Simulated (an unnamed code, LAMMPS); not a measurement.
**Relaxing glassy 57SiO2-27Al2O3-16BaO (mol %) (149 atoms)**

Wanted: the relaxed structure of glassy 57SiO2-27Al2O3-16BaO (mol %) (149 atoms) and its electronic structure.

Main program and level: unnamed code; Kohn-Sham DFT, RPBE, PAW (set soft_2), plane waves.

This is a report of a sequence of runs, with most program output left out.

## 1. Set-up

The cell holds 149 atoms: 25 Si, 24 Al, 7 Ba and 93 O. Its edges and angles: a = 12.287 Å, b = 12.287 Å, c = 12.287 Å, α = 90.0°, β = 90.0°, γ = 90.0°. 149 atoms (25 Si, 24 Al, 7 Ba, 93 O) placed at random at 3.4 g/cm³, melted at 4000 K for 10 ps at fixed volume with the Morse and Coulomb pair potential with partial charges (Pedone, Malavasi, Menziani, Cormack and Segre, J. Phys. Chem. B 110, 11780 (2006)). Quenched from 4000 K to 300 K at 25 K/ps and fixed volume, held 5 ps.

Limits known from the start: The quench rate of 25 K/ps is orders of magnitude faster than experiment, which tends to freeze in extra defects. The network of bonds at the start is that of the classical potential that made the cell. The Brillouin zone is sampled at Γ only, in a cell whose shortest periodic width is 12 Å. The levels lack spin–orbit coupling, which is large for the heavy elements here.

## 2. Making the structure

A classical potential supplies the starting structure, since it reaches far longer times than DFT.

This step: classical MD, Morse and Coulomb pair potential with partial charges (Pedone, Malavasi, Menziani, Cormack and Segre, J. Phys. Chem. B 110, 11780 (2006)) (LAMMPS 22 Jul 2025 - Update 4).

The input, in.lmp:

```
# melt-quench of Si25Al24Ba7O93
units metal
atom_style charge
boundary p p p
region box block 0 12.2866 0 12.2866 0 12.2866
create_box 4 box
mass 1 28.0850   # Si
mass 2 26.9815   # Al
mass 3 137.3270   # Ba
mass 4 15.9990   # O
create_atoms 1 random 25 254758 NULL overlap 1.5 maxtry 2000
create_atoms 2 random 24 254765 NULL overlap 1.5 maxtry 2000
create_atoms 3 random 7 254772 NULL overlap 1.5 maxtry 2000
create_atoms 4 random 93 254779 NULL overlap 1.5 maxtry 2000
pair_style hybrid/overlay pedone 5.5 coul/long 8.0
pair_coeff * * coul/long
pair_coeff 1 4 pedone 0.340554 2.006700 2.100000 1   # Si-O
pair_coeff 2 4 pedone 0.361581 1.900442 2.164818 0.9   # Al-O
pair_coeff 3 4 pedone 0.065011 1.547596 3.393410 5   # Ba-O
pair_coeff 4 4 pedone 0.042395 1.379316 3.618701 22   # O-O
set type 1 charge 2.4
set type 2 charge 1.8
set type 3 charge 1.2
set type 4 charge -1.2
kspace_style pppm 1.0e-4
neigh_modify delay 0 every 1 check yes
thermo_style custom step time temp pe press density
thermo_modify norm yes
timestep 0.002
thermo 100
min_style cg
minimize 1e-4 1e-4 200 2000
reset_timestep 0
velocity all create 4000 254759 mom yes dist gaussian
# [... 11 lines left out ...]
fix md all nvt temp 4000 300 0.2
run 74000 post no
unfix md
thermo 1250
fix md all nvt temp 300 300 0.2
run 2500 post no
unfix md
write_dump all custom glass.dump id type xs ys zs modify sort id
```

The run is started by

```sh
lmp -in in.lmp -log none -nocite
```

## 3. Single point at the start

A single point comes first, to see the forces before anything moves.

The input, input.yaml:

```yaml
crystal:
  lattice:
    - [12.2866, 0.0, 0.0]
    - [0.0, 12.2866, 0.0]
    - [0.0, 0.0, 12.2866]
  atoms:
    - { symbol: Si, position: [0.21333, 0.286, 0.8365] }
    - { symbol: Si, position: [0.81789, 0.80206, 0.84074] }
    - { symbol: Si, position: [0.35854, 0.01656, 0.66028] }
    - { symbol: Si, position: [0.41071, 0.9052, 0.31879] }
    - { symbol: Si, position: [0.87982, 0.49568, 0.06578] }
    - { symbol: Si, position: [0.50801, 0.65439, 0.44861] }
    - { symbol: Si, position: [0.52581, 0.43942, 0.75592] }
    - { symbol: Si, position: [0.31871, 0.19919, 0.11382] }
    - { symbol: Si, position: [0.99805, 0.85809, 0.51617] }
    - { symbol: Si, position: [0.27252, 0.82272, 0.75342] }
    - { symbol: Si, position: [0.17645, 0.05162, 0.47714] }
    - { symbol: Si, position: [0.99546, 0.50722, 0.69657] }
    - { symbol: Si, position: [0.97535, 0.70963, 0.11565] }
    - { symbol: Si, position: [0.61257, 0.31081, 0.35369] }
    - { symbol: Si, position: [0.29323, 0.35273, 0.42178] }
    - { symbol: Si, position: [0.93735, 0.11651, 0.12861] }
    - { symbol: Si, position: [0.28669, 0.45289, 0.65825] }
    - { symbol: Si, position: [0.04792, 0.20154, 0.64225] }
    - { symbol: Si, position: [0.43028, 0.41706, 0.0218] }
    - { symbol: Si, position: [0.04261, 0.7574, 0.75027] }
    - { symbol: Si, position: [0.21986, 0.7465, 0.3345] }
    - { symbol: Si, position: [0.60985, 0.67006, 0.81648] }
    - { symbol: Si, position: [0.32712, 0.95826, 0.07955] }
    - { symbol: Si, position: [0.76342, 0.9472, 0.62739] }
    - { symbol: Si, position: [0.61677, 0.0371, 0.90104] }
    - { symbol: Al, position: [0.83354, 0.0339, 0.35089] }
    - { symbol: Al, position: [0.13842, 0.19507, 0.26943] }
    - { symbol: Al, position: [0.275, 0.66999, 0.56341] }
    - { symbol: Al, position: [0.89109, 0.39522, 0.52971] }
    - { symbol: Al, position: [0.09941, 0.90961, 0.16592] }
    - { symbol: Al, position: [0.14869, 0.54634, 0.21212] }
    - { symbol: Al, position: [0.68495, 0.36998, 0.99787] }
    [... 111 atom lines left out ...]
    - { symbol: O, position: [0.90289, 0.62468, 0.04838] }
    - { symbol: O, position: [0.42594, 0.01135, 0.39233] }
    - { symbol: O, position: [0.70687, 0.99471, 0.3684] }
    - { symbol: O, position: [0.55632, 0.94437, 0.83951] }
    - { symbol: O, position: [0.91759, 0.4496, 0.18888] }
    - { symbol: O, position: [0.00357, 0.82692, 0.0911] }
kpoints:
  mp_grid: { grid: [1, 1, 1] }
hamiltonian:
  xc: rpbe
scf:
  occupations: { method: fixed }
output:
  forces: true
```

The run is started by

```sh
dft run input.yaml --threads 8 --pin off --max-ram 15872MiB --backend cpu --events-out ev --progress --plain --runs-dir out
```

Elapsed: 14 s, on 8 threads of Arm Neoverse V2, shared host; peak memory 2.7 GiB.

The run gave:

```
free energy            : -123760.6024 eV
free energy per atom   : -830.6081 eV/atom
SCF cycles             : 9
r.m.s. force component : 1.406 eV/Å
longest force          : 6.024 eV/Å
Fermi energy           : 5.602 eV
```

The r.m.s. force component of 1.4 eV/Å sets the starting point.

Length of the force by element:

```csv
element,coordination,atoms,mean length of the force (eV/Å),spread,least,most
Al,all,24,2.10,1.08,0.504,4.34
Ba,all,7,0.812,0.307,0.223,1.22
O,all,93,1.98,1.06,0.384,5.97
Si,all,25,3.15,1.06,1.59,6.02
```

## 4. Relaxation

With the cell held, the atoms are moved downhill towards a nearby minimum.

Changes to input.yaml since step 3:

```diff
@@ -15 +15,4 @@
   forces: true
+relax:
+  f_tol: 0.05
+  max_steps: 120
```

Elapsed: 4.6 min, on 8 threads; peak memory 2.7 GiB; 34 min of CPU time.

The steps of the relaxation (22 of 25):

```csv
step,energy less that of the first step (eV),largest force component (eV/Å)
1,0.0000,4.9017
2,-7.1119,2.6605
3,-11.9920,1.1595
4,-13.0744,0.6160
6,-13.9164,0.3667
7,-14.0821,0.2151
8,-14.1609,0.3315
9,-14.2471,0.2415
10,-14.3269,0.2181
11,-14.3830,0.2334
12,-14.4026,0.2260
14,-14.4714,0.1549
15,-14.5029,0.2382
16,-14.5258,0.3687
17,-14.5099,0.5292
18,-14.5764,0.2753
19,-14.5871,0.3464
20,-14.5906,0.1815
22,-14.5417,0.2728
23,-14.6132,0.1206
24,-14.6032,0.1646
25,-14.6173,0.0364
```

Relaxation steps 13, 17, 22, 24 were tried and not accepted.

The atoms that moved most (Å):

```csv
atom,dx,dy,dz,length
Ba52,-0.494,-0.894,-1.212,1.585
Ba56,-0.061,-0.703,-0.393,0.807
O117,0.615,-0.003,-0.381,0.724
Ba51,-0.248,0.596,0.037,0.646
O82,0.032,0.447,0.229,0.503
O84,-0.378,0.178,-0.252,0.488
O122,-0.004,-0.453,0.167,0.482
O91,-0.412,0.132,-0.169,0.465
```

The relaxation changed the energy by -98.1 meV/atom, and atoms moved by 0.28 Å r.m.s., 1.6 Å at most.

## 5. Distances and neighbours after relaxation

Bonds before and after, by the cutoffs listed below:

```csv
pair,bonds before,bonds after,mean before (Å),mean after (Å),spread before (Å),spread after (Å)
O-Si,100,102,1.611,1.652,0.052,0.055
O-Al,101,104,1.787,1.824,0.126,0.106
O-Ba,61,57,3.012,2.889,0.241,0.213
```

Density 3.40 g/cm³, 12.45 Å³ an atom.

Pair distribution functions g(r), in bins of 0.2 Å:

```csv
r (Å),total,O-O,O-Si,O-Al,O-Ba,Si-Si,Si-Al
1.50,0.13,0.00,0.64,0.00,0.00,0.00,0.00
1.70,3.44,0.00,10.88,5.75,0.00,0.00,0.00
1.90,0.89,0.00,0.36,4.05,0.00,0.00,0.00
2.10,0.09,0.00,0.00,0.47,0.00,0.00,0.00
2.30,0.06,0.06,0.06,0.12,0.00,0.00,0.00
2.50,0.59,1.22,0.00,0.10,1.38,0.00,0.00
2.70,1.64,3.71,0.05,0.09,1.69,0.31,0.33
2.90,1.25,2.09,0.15,0.35,2.85,0.83,1.72
3.10,1.16,1.29,0.42,0.66,1.30,2.96,4.13
3.30,0.93,0.65,0.97,0.86,0.74,1.35,2.20
3.50,0.95,0.61,1.20,1.24,0.93,0.00,0.72
3.70,0.94,0.57,1.54,1.09,0.58,0.67,0.64
3.90,1.07,0.64,1.33,1.62,1.19,0.91,0.33
4.10,1.05,0.50,1.76,1.58,0.95,0.97,0.44
4.30,1.06,0.68,1.40,1.50,0.80,1.17,1.19
4.50,1.09,1.00,1.18,1.08,1.17,1.18,1.47
4.70,0.88,1.12,0.59,0.82,1.13,0.65,0.55
4.90,0.94,1.42,0.51,0.54,1.08,1.49,0.72
5.10,1.07,1.40,0.70,0.67,1.51,1.36,0.99
5.30,1.13,1.47,0.86,0.74,1.29,1.17,0.97
5.50,0.91,0.97,0.81,0.72,0.94,1.33,1.47
5.70,0.93,0.91,1.07,0.98,0.67,1.02,0.72
5.90,0.96,0.80,1.18,1.13,0.91,0.89,0.81
```

Bonds by pair of elements; cutoffs follow the first minimum of g(r), held within bounds set by covalent radii, and pairs that aren't listed don't count as bonded:

```csv
pair A-B,cutoff (Å),bonds,mean length (Å),spread (Å),shortest (Å),B about A,A about B
O-Si,2.16,102,1.65,0.055,1.57,1.10,4.08
O-Al,2.43,104,1.82,0.106,1.72,1.12,4.33
O-Ba,3.38,57,2.89,0.213,2.52,0.613,8.14
```

How many atoms have how many bonded neighbours:

```csv
element,mean,2,3,4,5,6,7,8,10,11
Al,4.33,0,0,18,4,2,0,0,0,0
Ba,8.14,0,0,0,0,1,2,2,1,1
O,2.83,28,53,12,0,0,0,0,0,0
Si,4.08,0,0,23,2,0,0,0,0,0
```

Bond angles, per cent of each kind in bins of 5°:

```csv
angle (°),O-Al-O,O-Si-O,Al-O-Si,Al-O-Ba
70–75,1.1,0.0,0.0,1.6
75–80,2.2,0.0,0.0,3.2
80–85,6.2,0.6,1.4,1.6
85–90,9.0,3.2,0.0,14.3
90–95,7.9,2.5,1.4,9.5
95–100,7.3,3.2,1.4,9.5
100–105,12.4,14.6,0.0,11.1
105–110,14.0,36.7,2.8,11.1
110–115,15.2,25.3,2.8,11.1
115–120,10.7,8.2,12.7,9.5
120–125,1.7,1.9,22.5,6.3
125–130,1.7,0.6,18.3,1.6
130–135,1.7,1.9,7.0,3.2
135–140,1.1,0.0,5.6,1.6
140–145,1.1,0.0,7.0,4.8
145–150,2.2,0.0,9.9,0.0
150–155,0.0,0.0,4.2,0.0
155–160,0.0,0.0,2.8,0.0
160–165,2.2,0.0,0.0,0.0
165–170,0.6,0.6,0.0,0.0
170–175,1.1,0.0,0.0,0.0
175–180,0.6,0.6,0.0,0.0
```

Bond angles (no mean is given where the spread exceeds 20°):

```csv
angle,count,mean (°),spread (°)
O-Al-O,178,108,19.8
O-Si-O,158,109,10.8
Al-O-Si,71,129,14.4
Al-O-Ba,63,106,16
```

Oxygen atoms by the number of network formers (Si, P, Ge, B, Al, As, Ga) bound to them:

```csv
network formers bound to O,O atoms,per cent
0,0,0
1,0,0
2,73,78.5
3,20,21.5
```

Network units: each former by its oxygen neighbours and how many of them bridge to another former:

```csv
former,O neighbours,bridging O,atoms
Si,4,4,23
Si,5,5,2
Al,4,4,18
Al,5,5,4
Al,6,6,2
```

Bond length by coordination (bonds to H left out):

```csv
element,coordination,atoms,mean bond length (Å)
Al,4,18,1.78
Al,5,4,1.90
Al,6,2,1.96
Ba,6,1,2.85
Ba,7,2,2.92
Ba,8,2,2.83
Ba,10,1,2.92
Ba,11,1,2.93
O,2,28,1.67
O,3,53,2.02
O,4,12,2.25
Si,4,23,1.64
Si,5,2,1.76
```

Rings of the network by King's shortest-path rule, up to 12 atoms, one path for each pair of neighbours; H, halogens, alkali and alkaline-earth atoms are left out, and the last column divides by all other atoms, bonded or not:

```csv
ring size (atoms),rings,per network atom
4,9,0.063
6,14,0.099
8,40,0.282
10,48,0.338
12,32,0.225
```

For some of the pairs, g(r) has its first main peak near 2.7 Å (O-O), 1.6 Å (O-Si), 1.8 Å (O-Al), 2.8 Å (O-Ba), 3.1 Å (Si-Si) and 3.1 Å (Si-Al). By these cutoffs 75 % of Al atoms have 4, 29 % of Ba atoms have 7 and as many 8, 57 % of O atoms have 3 and 92 % of Si atoms have 4 bonded neighbours. 78 % of the oxygens bridge two formers (Si and Al) and 0 % are non-bridging; 22 % join three. The commonest Si unit has 4 oxygens, 4 of them shared with other formers (23 of 25 atoms). Rings of 10 atoms are the most common (34 % of those counted); sizes run from 4 to 12, where the search stops.

## 6. Single point at the relaxed geometry

The electronic structure is read at the final geometry, in a run of its own.

The input, input.yaml:

```yaml
crystal:
  lattice:
    - [12.2866, 0.0, 0.0]
    - [0.0, 12.2866, 0.0]
    - [0.0, 0.0, 12.2866]
  atoms:
    - { symbol: Si, position: [0.21534, 0.27975, 0.82306] }
    - { symbol: Si, position: [0.81188, 0.80368, 0.84541] }
    - { symbol: Si, position: [0.35243, 0.01057, 0.66456] }
    - { symbol: Si, position: [0.41274, 0.91708, 0.32023] }
    - { symbol: Si, position: [0.89374, 0.49198, 0.07679] }
    - { symbol: Si, position: [0.49823, 0.64631, 0.43668] }
    - { symbol: Si, position: [0.50698, 0.44392, 0.78016] }
    - { symbol: Si, position: [0.31762, 0.20393, 0.10421] }
    - { symbol: Si, position: [0.98388, 0.87175, 0.50036] }
    - { symbol: Si, position: [0.27142, 0.82244, 0.76061] }
    - { symbol: Si, position: [0.17264, 0.05607, 0.48007] }
    - { symbol: Si, position: [0.98479, 0.52628, 0.69636] }
    - { symbol: Si, position: [0.98844, 0.69768, 0.12327] }
    - { symbol: Si, position: [0.60589, 0.31068, 0.34801] }
    - { symbol: Si, position: [0.27999, 0.3532, 0.4148] }
    - { symbol: Si, position: [0.94782, 0.10472, 0.13922] }
    - { symbol: Si, position: [0.29426, 0.46072, 0.65252] }
    - { symbol: Si, position: [0.0568, 0.21001, 0.63534] }
    - { symbol: Si, position: [0.43944, 0.41774, 0.02136] }
    - { symbol: Si, position: [0.03292, 0.77731, 0.73962] }
    - { symbol: Si, position: [0.23184, 0.74995, 0.33227] }
    - { symbol: Si, position: [0.61421, 0.66755, 0.82036] }
    - { symbol: Si, position: [0.32626, 0.95957, 0.07957] }
    - { symbol: Si, position: [0.76227, 0.94138, 0.63382] }
    - { symbol: Si, position: [0.62112, 0.03418, 0.90665] }
    - { symbol: Al, position: [0.82478, 0.02726, 0.35857] }
    - { symbol: Al, position: [0.13492, 0.18569, 0.27885] }
    - { symbol: Al, position: [0.2768, 0.67208, 0.5619] }
    - { symbol: Al, position: [0.89814, 0.39725, 0.53872] }
    - { symbol: Al, position: [0.1016, 0.90413, 0.16239] }
    - { symbol: Al, position: [0.1626, 0.5538, 0.22046] }
    - { symbol: Al, position: [0.69688, 0.37378, 0.99644] }
    [... 111 atom lines left out ...]
    - { symbol: O, position: [0.91766, 0.61939, 0.0385] }
    - { symbol: O, position: [0.42812, 0.02311, 0.3973] }
    - { symbol: O, position: [0.69264, 0.99289, 0.39138] }
    - { symbol: O, position: [0.55712, 0.93865, 0.83844] }
    - { symbol: O, position: [0.91901, 0.45603, 0.20198] }
    - { symbol: O, position: [0.00048, 0.82607, 0.0932] }
kpoints:
  mp_grid: { grid: [1, 1, 1] }
hamiltonian:
  xc: rpbe
scf:
  occupations: { method: fixed }
output:
  forces: true
  stress: true
  populations: true
  dos:
    method: { smearing: { sigma: 0.1 } }
    de: 0.1
    projected: { site_lists: { Al: [Al], Ba: [Ba], O: [O], Si: [Si] } }
  eigenvalues: true
  write_density: true
  write_potential: true
  volumetric_format: npy
  elf: true
```

Elapsed: 27 s, on 8 threads; peak memory 3 GiB.

Read from the output:

| Item | Value |
| --- | --- |
| free energy | -123775.2197 eV |
| free energy per atom | -830.7062 eV/atom |
| SCF cycles | 9 |
| pressure | 5.403 GPa |
| r.m.s. force component | 0.00809 eV/Å |
| longest force | 0.04064 eV/Å |
| Fermi energy | 5.223 eV |
| gap (highest filled to lowest empty level) | 4.346 eV |
| spilling of the projection | 0.01164 |

Löwdin charges by element and coordination (they lack the spilled electrons, 0.063 e an atom on average):

```csv
element,coordination,atoms,mean charge (e),spread,least,most
Al,all,24,1.32,0.0389,1.25,1.39
Al,4,18,1.33,0.0394,1.25,1.39
Al,5,4,1.32,0.0339,1.27,1.36
Al,6,2,1.28,0.0017,1.28,1.29
Ba,all,7,1.93,0.0206,1.89,1.95
Ba,6,1,1.91,0,1.91,1.91
Ba,7,2,1.91,0.0223,1.89,1.94
Ba,8,2,1.95,0.0052,1.94,1.95
Ba,10,1,1.93,0,1.93,1.93
Ba,11,1,1.94,0,1.94,1.94
O,all,93,-0.847,0.0467,-1.00,-0.771
O,2,28,-0.81,0.0276,-0.865,-0.771
O,3,53,-0.858,0.0373,-0.976,-0.794
O,4,12,-0.887,0.0603,-1.00,-0.795
Si,all,25,1.71,0.0317,1.61,1.77
Si,4,23,1.71,0.033,1.61,1.77
Si,5,2,1.71,0.0033,1.71,1.71
```

States in the cell by windows of 1 eV, zero at the Fermi level; the larger projections on atomic orbitals stand beside the total:

```csv
from (eV),to (eV),total,O p,Si p,O s,Ba p
-18,-17,85.1,0.8,8.8,66.7,0.1
-17,-16,29.3,0.2,1.6,24.0,0.1
-16,-15,1.1,0.0,0.0,0.9,0.0
-15,-12,0.0,0.0,0.0,0.0,0.0
-12,-11,13.4,0.3,0.1,0.1,12.8
-11,-10,25.4,1.2,0.1,0.3,23.5
-10,-9,5.2,1.5,0.1,0.2,2.9
-9,-8,12.5,8.4,0.6,0.6,0.1
-8,-7,18.5,12.8,1.1,0.9,0.1
-7,-6,30.1,21.9,2.6,1.0,0.1
-6,-5,50.4,38.2,5.2,1.1,0.2
-5,-4,68.8,54.1,6.0,1.9,0.3
-4,-3,80.1,67.6,3.4,2.2,0.3
-3,-2,102.2,92.5,2.0,1.6,0.4
-2,-1,111.2,104.8,1.3,1.0,0.4
-1,0,80.3,77.1,0.5,0.4,0.2
0,1,1.8,1.7,0.0,0.0,0.0
1,4,0.0,0.0,0.0,0.0,0.0
4,5,2.0,0.0,0.0,0.5,0.0
```

With fixed occupations the program's Fermi level is the highest filled level; weight inside the gap is the broadening of levels at its edges.

Between -26 and -18 eV lie 82 more states.

The levels nearest the highest filled one (over half full), pooled over k-points and spins:

```csv
level less the highest filled one (eV),occupation
-0.226,2
-0.189,2
-0.168,2
-0.118,2
-0.0976,2
0,2
4.35,0
5.23,0
5.48,0
5.56,0
5.65,0
5.71,0
```

Mean Löwdin charges: Al +1.32, Ba +1.93, O -0.85, Si +1.71 e (they miss 1.2 % of the electrons, so they add up to more than the cell's charge).

A closer look about Al48, picked at random: 13 atoms, nearest first, numbered in the order of the input, with positions taken from that point.

```csv
atom,x,y,z,distance (Å),bonds,Löwdin charge (e)
Al48,0.00,0.00,0.00,0.00,5,1.27
O146,0.68,1.62,-0.09,1.76,3,-0.92
O102,1.17,-1.33,-0.35,1.81,4,-0.98
O93,-1.27,0.13,-1.34,1.85,3,-0.91
O111,-1.32,-1.08,0.94,1.94,3,-0.81
O100,0.32,0.19,2.13,2.16,4,-0.85
Al42,2.57,-0.71,-1.29,2.96,4,1.25
Al38,-1.27,-0.49,2.65,2.98,4,1.34
Si4,-2.76,0.69,-0.97,3.00,4,1.73
O136,1.66,0.14,-2.55,3.04,3,-0.93
Al26,2.30,2.05,-0.50,3.12,4,1.34
Si6,-1.71,-2.63,0.46,3.17,4,1.72
O145,-2.57,2.00,-0.02,3.25,3,-0.87
```

The column of bonds counts only the pairs O-Si within 2.16 Å, O-Al within 2.43 Å, O-Ba within 3.38 Å; other neighbours, such as metal atoms beside each other in a compound, aren't counted, and periodic images can show an atom twice.

## 7. Results

| Property | Result |
| --- | --- |
| energy change in the relaxation | -98.1 meV/atom |
| r.m.s. displacement | 0.2825 Å |
| largest displacement | 1.585 Å |
| free energy per atom | -830.7062 eV/atom |
| pressure | 5.403 GPa |
| r.m.s. force component | 0.00809 eV/Å |
| gap (highest filled to lowest empty level) | 4.346 eV |
| wall time of the 3 DFT runs | 5.3 min |

In words: Relaxation lowers the energy by 98.1 meV/atom and moves atoms by 0.28 Å r.m.s.; the r.m.s. force component goes from 1.4 to 0.0081 eV/Å. By the final cutoffs 14 of 262 bonded pairs parted and 15 joined. From the first step to the last the energy fell by 14.617 eV, and the largest move was 1.59 Å (Ba52). The O-Ba bonds change most in mean length: from 3.012 Å (spread 0.241) to 2.889 Å (spread 0.213), and their number from 61 to 57. Counting bonds as in the table, 75 % of Al atoms have 4, 29 % of Ba atoms have 7 and as many 8, 57 % of O atoms have 3 and 92 % of Si atoms have 4 bonded neighbours. 78 % of the oxygens bridge two formers (Si and Al) and 0 % are non-bridging; 22 % join three. The highest filled and lowest empty levels differ by 4.35 eV (at Γ alone); a semilocal functional tends to put such gaps too low. In a disordered cell it changes from sample to sample, and tail or defect levels can set it.

What to keep in mind: The starting topology of bonds comes from the classical model; in DFT 14 of its 262 bonded pairs passed out of the cutoffs and 15 came within them. The pressure of 5.4 GPa says that the cell would expand at this level of theory.

[Logs are printed without paths, hosts, clocks, repeated set-up lines and the standing remarks that a program may print on its own settings, such as how far it seeks lower states.]

[Hosts, paths, dates, database ids (printed as entryN), source tags and the programs' standing remarks are cut or masked in the printed files.]
